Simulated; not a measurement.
# Bilayer BN: surface electronic structure, part 2 of 4

Wanted: the bands by layer, the work function or ionisation potential, and valence spectra of bilayer BN.

DFT, PBEsol, plane-wave PAW, default files, scalar-relativistic.

So far, gap on the k-mesh (eV): step 2 (relaxation) 4.42.

### Step 3. Layer-resolved bands, DOS and potential (continued)

Peaks of A(k,E) at the labelled points: for each region the eleven nearest the zero at most, each over 6 % of that point's highest, and the highest may be left out; weight and spread sum the levels within three half widths or 0.3 eV, so near peaks share levels. Peaks of the spectral function:

```csv
point,weight on,E (eV),A (1/eV),weight near the peak,rms spread of levels (eV)
K,total,-0.01,4.239,2,0
K,total,4.71,4.243,2,0
K,top,-0.01,1.893,0.893,0
K,top,4.71,1.763,0.831,0
K,middle,-0.01,0.431,0.203,0
K,middle,4.71,0.689,0.325,0
Γ,total,-4.71,2.139,1,0
Γ,total,-1.27,8.454,4,0.011
Γ,total,4.91,2.286,1,0
Γ,total,5.51,2.363,1,0
Γ,total,6.21,2.278,1,0
Γ,total,7.71,4.263,2,0.006
Γ,top,-4.71,0.965,0.451,0
Γ,top,-1.27,4.179,1.978,0.011
Γ,top,4.91,0.85,0.374,0
Γ,top,5.51,0.922,0.407,0
Γ,top,7.71,0.851,0.398,0.006
Γ,middle,-4.71,0.196,0.092,0
Γ,middle,-1.27,0.086,0.04,0.011
Γ,middle,4.91,0.323,0.15,0
Γ,middle,6.23,0.166,0.073,0
Γ,middle,7.71,0.533,0.25,0.002
M,total,-4.11,4.187,2,0.019
M,total,-1.19,2.273,1,0
M,total,-0.63,2.272,1,0
M,total,4.41,2.2,1,0
M,total,5.17,2.2,1,0
M,top,-4.11,2.063,0.986,0.019
M,top,-1.19,0.973,0.426,0
M,top,-0.63,1.031,0.455,0
M,top,4.41,0.846,0.383,0
M,top,5.17,0.942,0.43,0
M,middle,-4.11,0.057,0.027,0.019
M,middle,-1.19,0.314,0.143,0
M,middle,-0.63,0.199,0.084,0
M,middle,4.41,0.493,0.228,0
M,middle,5.17,0.302,0.134,0
```

The DOS has structure finer than the step of the table below, so its rows give means over 2 eV, whole bins alone (the curve runs from -19.5 to 10.4 eV). Peaks (eV: height): total -14.6: 3.47, -4.2: 3.50, -3.6: 3.35, 10.1: 3.27; N 2p -4.2: 2.28, -3.6: 2.17, -1.5: 1.86, -0.7: 1.83; B 2p -14.6: 1.28, -3.6: 1.11, 4.7: 1.45, 5.2: 1.52; B 2s -17.2: 0.290, -8.7: 0.381, -8.1: 0.319, 10.1: 0.427; N 2s -16.1: 0.741, -15.3: 0.950, -14.6: 1.92, -14.2: 0.936.

Table of DOS by E, zero at the valence-band maximum; means over each step; values in states/eV/cell:

```csv
E (eV),total,N 2p,B 2p,B 2s,N 2s
-18,0.243,0.00492,0.0260,0.0836,0.126
-16,0.936,0.0425,0.265,0.149,0.470
-14,0.822,0.0123,0.308,0.0340,0.459
-12,0,0,0,0,0
-10,0.00779,0.00536,5.7e-4,0.00171,8.5e-5
-8,1.03,0.666,0.164,0.158,0.0287
-6,1.17,0.744,0.247,0.128,0.0395
-4,1.81,1.17,0.544,0.0583,0.0182
-2,1.48,1.08,0.377,0.0118,0.00481
0,0.515,0.461,0.0497,1.5e-5,6.4e-5
2,0,0,0,0,0
4,0.289,0.0165,0.254,0.00169,0.00119
6,1.38,0.183,0.717,0.0349,0.0388
8,1.38,0.170,0.358,0.0523,0.0559
```

Simulated valence spectra by photon energy, shown to 13 eV, since a deeper line would dwarf them at some energies; the 100 % can be that line's tail at the edge; this run's widths, added to any smearing of the DOS itself: Gaussian 0.15 eV, Lorentzian 0.2 eV. Intensity against binding energy, zero at the valence-band maximum; values in % of the maximum within 13 eV:

```csv
binding energy (eV),21.2 eV,60 eV,400 eV,1486.7 eV,9251.7 eV
-1.0,1.49,1.59,1.43,0.927,0.567
-0.5,3.15,3.39,2.88,1.59,0.726
0.0,22.7,25.1,20.1,8.97,1.94
0.5,46.2,49.7,39.4,17.3,3.42
1.0,36.2,37.9,30.0,13.5,3.11
1.5,71.8,73.0,57.5,26.2,6.50
2.0,54.2,54.6,44.8,23.2,9.17
2.5,57.0,56.1,46.4,25.3,11.4
3.0,61.8,61.6,54.3,34.4,20.0
3.5,79.1,76.8,65.1,37.9,19.1
4.0,82.2,80.9,74.1,51.0,32.9
4.5,76.2,75.0,72.0,54.1,38.6
5.0,46.3,47.8,55.3,53.0,45.8
5.5,53.2,55.2,65.7,65.0,57.5
6.0,42.6,47.3,67.2,77.5,74.7
6.5,35.8,39.6,52.3,55.0,48.3
7.0,33.9,38.8,59.7,72.8,72.1
7.5,36.8,41.6,62.2,74.2,72.4
8.0,54.1,58.4,75.8,79.8,71.5
8.5,41.7,46.9,63.0,66.6,58.3
9.0,14.1,16.2,22.3,23.9,21.1
9.5,2.46,2.85,4.44,5.42,5.34
10.0,1.25,1.52,2.81,3.88,4.12
10.5,0.821,1.08,2.42,3.71,4.15
11.0,0.600,0.884,2.46,4.08,4.72
11.5,-,0.813,2.81,4.95,5.86
12.0,-,0.838,3.56,6.57,7.89
12.5,-,0.993,5.08,9.67,11.7
```

Maxima picked by a test of local sharpness, so broad peaks and shoulders can be missing; peaks within 0.45 eV of a curve's cut are left out. Valence peaks, by row, the first 40 of 69 rows:

```csv
photon energy (eV),binding energy (eV),height (% of the maximum within 13 eV),main shell,its share (%)
21.2,8.637,46.15,N 2p,82.38
21.2,8.137,64.71,N 2p,79.05
21.2,7.637,45.34,N 2p,80.82
21.2,6.837,45.91,N 2p,81.6
21.2,6.487,36.57,N 2p,80.31
21.2,5.937,46.11,N 2p,80.3
21.2,5.337,63.82,N 2p,76.67
21.2,4.187,100,N 2p,77.46
21.2,3.587,86.81,N 2p,76.43
21.2,2.787,78.4,N 2p,80.06
21.2,2.137,55.46,N 2p,81.38
21.2,1.487,73.33,N 2p,84.49
21.2,0.6871,61.88,N 2p,91.59
60,15.24,42.05,N 2s,71.86
60,14.59,61.93,N 2s,78.53
60,8.637,52.28,N 2p,82.33
60,8.137,70.04,N 2p,82.67
60,7.637,51.12,N 2p,81.14
60,6.837,52.41,N 2p,80.91
60,5.937,50.86,N 2p,82.41
60,5.337,65.36,N 2p,84.75
60,4.187,100,N 2p,87.67
60,3.587,84.02,N 2p,89.39
60,2.787,78.49,N 2p,90.51
60,2.087,55.45,N 2p,92.44
60,1.487,74.58,N 2p,94.04
60,0.6871,66.17,N 2p,96.95
400,17.19,174.8,N 2s,83.39
400,16.69,195.7,N 2s,86.07
400,16.04,228.2,N 2s,89.13
400,15.24,285.1,N 2s,92.72
400,14.59,443.1,N 2s,95.99
400,8.637,70.22,N 2p,48.7
400,8.137,90.55,N 2p,50.8
400,7.587,76.19,N 2p,43.15
400,6.837,81.2,N 2p,41.49
400,5.937,70.98,N 2p,46.92
400,5.337,73.96,N 2p,59.5
400,4.237,100,N 2p,68.77
400,3.587,70.36,N 2p,84.81
```

From the valence-band maximum. The planar mean, electrostatic potential by z:

```csv
z (Å),"planar mean, electrostatic potential (eV)"
0.0,5.91
0.5,5.91
1.0,5.91
1.5,5.91
2.0,5.91
2.5,5.91
3.0,5.91
3.5,5.91
4.0,5.91
4.5,5.91
5.0,5.90
5.5,5.85
6.0,5.54
6.5,3.81
7.0,-6.66
7.5,-23.2
8.0,-8.54
8.5,3.49
9.0,5.35
9.5,5.03
10.0,1.38
10.5,-16.6
11.0,-20.1
11.5,-0.492
12.0,4.80
12.5,5.71
13.0,5.88
13.5,5.91
14.0,5.91
14.5,5.91
15.0,5.91
15.5,5.91
16.0,5.91
16.5,5.91
17.0,5.91
17.5,5.91
18.0,5.91
```

The intensity has structure finer than the step of the table below, so its rows give means over 0.5 eV, whole bins alone (the curve runs from -19.5 to 1.44 eV). Peaks (eV: height): N K -8.16: 62, -4.16: 99.6, -2.76: 79.4, -1.46: 79.4; N K, E along x -8.16: 92.8, -4.16: 118; N K, E along y -8.16: 92.8, -4.16: 118; N K, E along z -2.46: 114, -0.66: 197; B K -14.56: 94.0, -8.06: 41.6, -4.16: 99.6.

Shapes are the site's partial DOS without matrix elements, which overweights lines from ligand s bands. Table of intensity by emission energy less the core level's binding energy, zero at the valence-band maximum; means over each step; 7 of 8 lines; values in % of the unpolarised maximum:

```csv
emission energy less the core level's binding energy (eV),N K,"N K, E along x","N K, E along y","N K, E along z",B K,"B K, E along x","B K, E along y"
-19.0,0.0696,0.0850,0.0850,0.0387,0.182,0.262,0.262
-18.5,0.0867,0.109,0.109,0.0414,0.282,0.408,0.408
-18.0,0.176,0.240,0.240,0.0472,1.13,1.62,1.62
-17.5,0.741,1.08,1.08,0.0614,7.59,11.1,11.1
-17.0,1.74,2.58,2.58,0.0660,18.9,28.1,28.1
-16.5,2.45,3.64,3.64,0.0650,27.4,40.9,40.9
-16.0,3.00,4.46,4.46,0.0667,36.6,54.8,54.8
-15.5,3.05,4.53,4.53,0.0699,45.3,67.8,67.8
-15.0,2.77,4.12,4.12,0.0752,62.9,94.3,94.3
-14.5,1.92,2.84,2.84,0.0809,87.4,131,131
-14.0,0.678,0.976,0.976,0.0826,47.1,70.6,70.6
-13.5,0.243,0.320,0.320,0.0880,6.54,9.78,9.78
-13.0,0.207,0.263,0.263,0.0965,0.814,1.19,1.19
-12.5,0.227,0.288,0.288,0.107,0.440,0.631,0.631
-12.0,0.265,0.338,0.338,0.119,0.320,0.447,0.447
-11.5,0.322,0.417,0.417,0.133,0.271,0.369,0.369
-11.0,0.413,0.544,0.544,0.150,0.258,0.346,0.346
-10.5,0.569,0.768,0.768,0.171,0.278,0.369,0.369
-10.0,0.906,1.26,1.26,0.198,0.351,0.470,0.470
-9.5,2.77,4.05,4.05,0.232,0.808,1.14,1.14
-9.0,21.1,31.5,31.5,0.293,7.19,10.7,10.7
-8.5,51.5,77.0,77.0,0.377,25.2,37.7,37.7
-8.0,57.1,85.5,85.5,0.463,37.7,56.5,56.5
-7.5,38.2,57.0,57.0,0.587,20.9,31.1,31.1
-7.0,37.0,55.0,55.0,0.838,18.2,27.0,27.0
-6.5,40.2,59.5,59.5,1.77,21.2,31.0,31.0
-6.0,43.4,60.0,60.0,10.4,27.9,33.1,33.1
-5.5,56.7,71.8,71.8,26.7,50.0,51.3,51.3
-5.0,59.7,71.5,71.5,35.9,54.5,52.7,52.7
-4.5,83.9,96.2,96.2,59.3,85.0,82.1,82.1
-4.0,93.1,107,107,65.2,93.9,95.7,95.7
-3.5,78.0,76.3,76.3,81.5,79.0,65.0,65.0
-3.0,72.5,72.0,72.0,73.5,63.4,54.4,54.4
-2.5,69.4,50.7,50.7,107,60.8,36.4,36.4
-2.0,65.5,50.1,50.1,96.1,48.7,35.0,35.0
-1.5,76.1,34.5,34.5,159,49.1,22.3,22.3
-1.0,61.2,9.43,9.43,165,27.1,5.45,5.45
-0.5,58.7,1.62,1.62,173,15.8,0.667,0.667
0.0,28.3,0.806,0.806,83.1,3.48,0.322,0.322
0.5,5.02,0.538,0.538,14.0,0.605,0.224,0.224
1.0,1.20,0.402,0.402,2.79,0.292,0.171,0.171
```

The spectra weight each projected shell by its atomic cross section (Dirac–Hartree–Slater) and angular factor, for linear light with the analyser at 10° from the polarisation. Broadening, on top of any smearing of the DOS itself: a Gaussian of 0.15 eV and a Lorentzian of 0.2 eV plus 0 times the binding energy (full widths), Fermi edge at 300 K. Each atom is damped by exp[−depth/(λ cos θ)], θ = 0° from the normal, λ from the universal curve. Curves are cut 10 eV under the photon energy, above any shell that the free atom's threshold puts out of reach, or at the lower edge of the window: 11.2 eV at 21.2 eV, 19.5 eV at 60 eV, 19.5 eV at 400 eV, 19.5 eV at 1486.7 eV and 19.5 eV at 9251.7 eV. Dipole terms alone, which is rough above 3 keV; no background, satellites or final-state effects.

How the area divides among the shells (%):

```csv
shell,21.2 eV,60 eV,400 eV,1486.7 eV,9251.7 eV
N 2s,0.0,16.1,62.7,81.9,89.7
N 2p,80.9,71.2,25.2,6.9,0.9
B 2s,2.6,6.0,10.8,11.0,9.4
B 2p,16.5,6.8,1.2,0.2,0.0
```

Regions along c: top from 10.0 to 14.8 Å, middle from 8.3 to 10.0 Å. The middle region lies between layers and holds no atom.

States with weight above 0.08 nearest the zero at K of the zone, within the window kept, -5.8 to 8.2 eV (levels that the program groups as degenerate share a row):

```csv
E (eV),"weight, total","weight, top","weight, middle"
0.00,2.00,0.89,0.20
4.72,2.00,0.83,0.33
```

States with weight above 0.08 nearest the zero at Γ of the zone, within the window kept, -5.8 to 8.2 eV (levels that the program groups as degenerate share a row):

```csv
E (eV),"weight, total","weight, top","weight, middle"
-4.71,1.00,0.45,0.09
-1.28,2.00,0.99,0.02
-1.25,2.00,0.99,0.02
4.92,1.00,0.37,0.15
5.52,1.00,0.41,0.01
6.22,1.00,0.06,0.07
7.71,1.00,0.23,0.24
7.73,1.00,0.16,0.01
```

States with weight above 0.08 nearest the zero at M of the zone, within the window kept, -5.8 to 8.2 eV (levels that the program groups as degenerate share a row):

```csv
E (eV),"weight, total","weight, top","weight, middle"
-4.12,1.00,0.49,0.01
-4.08,1.00,0.49,0.01
-1.19,1.00,0.43,0.14
-0.62,1.00,0.46,0.08
4.42,1.00,0.38,0.23
5.18,1.00,0.43,0.13
```

The largest force component on a free atom is 0.036 eV/Å, a little over the usual target of 0.03 eV/Å.

### Step 4. Field of 0.05 V/Å

A field of 0.05 V/Å is put across the sheets, as a gate would, with the atoms held; the dipole correction keeps the images out.

Input file input.yaml:

```yaml
crystal:
  lattice:
    - [2.4982400001, 0.0, 0.0]
    - [-1.2491200001, 2.1635393049, 0.0]
    - [0.0, 0.0, 18.31785]
  atoms:
    - { symbol: "N", position: [0.3333333333, 0.6666666667, 0.5894978273] }
    - { symbol: B, position: [0.6666666667, 0.3333333333, 0.5892876734] }
    - { symbol: "N", position: [0.6666666667, 0.3333333333, 0.4105021727] }
    - { symbol: B, position: [0.3333333333, 0.6666666667, 0.4107123266] }
kpoints:
  mp_grid: { grid: [12, 12, 1] }
  band_path:
    path:
      - [0.3333333333333, 0.3333333333333, 0.0]
      - [0.0, 0.0, 0.0]
      - [0.5, 0.0, 0.0]
      - [0.3333333333333, 0.3333333333333, 0.0]
    npoints: 16
scf:
  occupations: { method: fermi_dirac, width: 0.02 }
  n_extra_bands: 8
hamiltonian:
  xc: pbesol
  pseudopotentials: { kind: paw }
output:
  forces: true
  write_potential: true
  volumetric_format: []
  fatbands: true
efield:
  axis: 3
  dipole_correction: true
  amplitude: 0.05
```

On the command line:

```sh
dft run input.yaml --threads 4 --pin off --max-ram 11264MiB --backend cpu --events-out ev --progress --plain --runs-dir out
```

Numbers of over 12 decimals in the logs are rounded to 6 here.

Output:

```text
[...]
Crystal: 4 atoms, lattice volume = 99.009 Å³
Basis set: ecut = 420 eV, 1903 PW (Γ), exchange–correlation on 36×36×250 points (8 copies of the dense FFT grid, shifted against one another)
Bands: 16, of which v1, the nominal top of the filled ones, is band 8 counted from 1 (7 counted from 0)
Symmetry: 6 space group operations
k-points: 19 of 144 (time reversal used)
[...]
SCF iter   1: F=—  HF=-1071.018073 eV  |F-HF|=—  |Δ(HF+E_count)|=         —  Δρ=9.80e-2  dr2=9.61e0  ethr=3.10e-3  p=0.009 e·Å  D=1.63e-2 V/Å  ΔV_dip=-0.30 eV  dr2_dipole=5.23e-5  V_vac-E_F(+/−)=8.54/8.05 eV  ⟨swp⟩=6.8  Hψ=1968  notcnv=0
efield: sawtooth ramp at fractional position 0.9500 (placed from the atoms, in the widest stretch of the axis that holds none; the zero of the levels goes with the place), width 0.1000; the density the first Hamiltonian is built on has a dipole p = 0.009 e·Å; the dipole correction subtracts the counter field D = 1.63e-2 V/Å, which shifts the + side's vacuum level by -0.30 eV against the − side's; the planar-averaged density in the ramp window peaks in size at 1.4e-7 e/Å³
[...]
SCF iter   2: F=—  HF=-1067.896126 eV  |F-HF|=—  |Δ(HF+E_count)|=    3.12e0  Δρ=4.63e-2  dr2=1.13e0  ethr=3.10e-3  p=0.005 e·Å  D=9.40e-3 V/Å  ΔV_dip=-0.17 eV  dr2_dipole=1.86e-5  V_vac-E_F(+/−)=4.59/3.97 eV  ⟨swp⟩=3.4  Hψ=874  notcnv=0  defer=53
[...]
SCF iter   9: F=-1067.542532 eV  HF=-1067.542532 eV  |F-HF|=1.96e-9  |Δ(HF+E_count)|=   1.21e-8  Δρ=4.20e-6  dr2=7.08e-9  ethr=6.25e-10  p=0.006 e·Å  D=1.14e-2 V/Å  ΔV_dip=-0.21 eV  dr2_dipole=9.35e-10  V_vac-E_F(+/−)=4.00/3.42 eV  ⟨swp⟩=17.0  Hψ=2801  notcnv=0
SCF 1 converged in 9 iterations: F = -1067.542532 eV  dr2 = 7.08e-9
[...]
efield: sawtooth ramp at fractional position 0.9500 (kept from the solve that this one continues, or follows in the run), width 0.1000; the density the first Hamiltonian is built on has a dipole p = 0.006 e·Å; the dipole correction subtracts the counter field D = 1.14e-2 V/Å, which shifts the + side's vacuum level by -0.21 eV against the − side's; the planar-averaged density in the ramp window peaks in size at 4.4e-7 e/Å³
[...]
SCF converged after 9 iterations
Free energy (F): -1067.542532 eV
[...]
Internal energy: -1067.542532 eV  (E = F + TS)
E sigma→0 (E₀):  -1067.542532 eV
Fermi energy:    0.129946 eV
Dipole field:    D = 0.011447 V/Å  (p = 0.006264 e·Å, saw-weighted, corrected)
Work function:   not extracted (applied field tilts the vacuum); planar V_es + V_field profile in the machine report
Levels:          The Fermi level and band energies are counted from a zero that moves with the ramp; work functions are not
[...]
--- Forces (eV/Å), atoms counted from 1 ---
  atom   1  N      0.00000000    -0.00000000    -0.00625137
  atom   2  B      0.00000000     0.00000000     0.04887096
  atom   3  N     -0.00000000     0.00000000    -0.01960336
  atom   4  B      0.00000000    -0.00000000    -0.02315437
  max |Σ_I F_I| component: 1.38e-4 eV/Å
--- Band table (eV; the first three rows and the last of 19) ---
  k-point 0: bands = [... 4 lower, -3.3880, -3.3880, -3.3252, -3.3252, 2.8112, 3.4346, 4.1194, 5.6120, ... 4 higher]
  k-point 1: bands = [... 4 lower, -3.9498, -3.8879, -3.6511, -3.5876, 3.0441, 3.6510, 4.3447, 5.8095, ... 4 higher]
  k-point 2: bands = [... 4 lower, -5.3650, -5.3039, -4.2913, -4.2257, 3.7059, 4.2796, 5.0029, 6.2952, ... 4 higher]
  k-point 18: bands = [... 4 lower, -9.2342, -9.1750, -2.1198, -2.0613, 2.5984, 2.6574, 9.1427, 11.1911, ... 4 higher]
```

Wall time 8.7 s (4 threads of Intel Xeon at 2.50GHz (Skylake/Cascade Lake), shared host); peak memory 0.37 GiB; 20 s of CPU time.

Numbers from this step:

* free energy: -1067.5425 eV
* Fermi energy: 0.1299 eV
* symmetry operations: 6
* gap on the k-mesh: 4.389 eV
* gap on the path: 4.378 eV
* least direct gap on the path: 4.635 eV
* valence top on path: 0.0111 eV
* dipole of the cell along the normal: 0.006 e*A

Electronic bands along the path, in eV, zero at the valence-band maximum; v1 is the highest filled band, c1 the lowest empty one:

```csv
point,v4,v3,v2,v1
K,-7.17,-7.11,-0.06,0.00
halfway,-3.95,-3.88,-3.74,-2.73
Γ,-1.33,-1.33,-1.26,-1.26
halfway,-4.26,-3.21,-2.97,-2.90
M,-4.17,-4.10,-1.22,-0.65
halfway,-5.52,-5.45,-0.81,-0.33
K,-7.17,-7.11,-0.06,0.00
```

The electronic bands as a text plot (rows in eV, shown from -8.0 to 0.0 only):

```
   -0.2 |****                                              ******
   -0.5 |  ***                                       ****** **
   -0.8 |    ***                                  ***    ***
   -1.2 |       *             *****              *   ****
   -1.5 |     **             ********          ** ***
   -1.8 |        **        ***      **
   -2.2 |       *  *      ***       * **      *  *
   -2.5 |                *           *  **   * **
   -2.8 |        ** ** ** *              **** *
   -3.2 |          *  *               **  ***
   -3.5 |             ****              **   **
   -3.8 |           **   *              *   * ****
   -4.2 |             *** *           **  **      ******
   -4.5 |          *       ***     ***   *             *
   -4.8 |        **   *       *****                     **
   -5.2 |                                 **             **
   -5.5 |       *   **
   -5.8 |     **                            *              *
   -6.2 |    *     *                                        **
   -6.5 |  ***                               *               *
   -6.8 | ***    **                                           **
   -7.2 |**     *                             *                **
   -7.5 |     **                               **
   -7.8 |*****                                                  *
         K                      Γ                    M          K
```

The two runs compared:

```csv
quantity,this run,base run,difference
gap on the path (eV),4.3784,4.3819,-0.00350
gap on the k-mesh (eV),4.3894,4.4199,-0.0305
```

One result that differs is the gap on the k-mesh, 4.39 eV against 4.42 eV.

(Part 2 of 4 ends here.)

[Logs are printed without paths, hosts, clocks, repeated set-up lines and the standing remarks that a program may print on its own settings, such as how far it seeks lower states.]

[Hosts, paths, dates, database ids (printed as entryN), source tags and the programs' standing remarks are cut or masked in the printed files.]

[Maps of the electrostatic potential energy from the program leave out the sawtooth potential of an applied field or a dipole correction, so their vacuum need not be flat; work functions include it.]
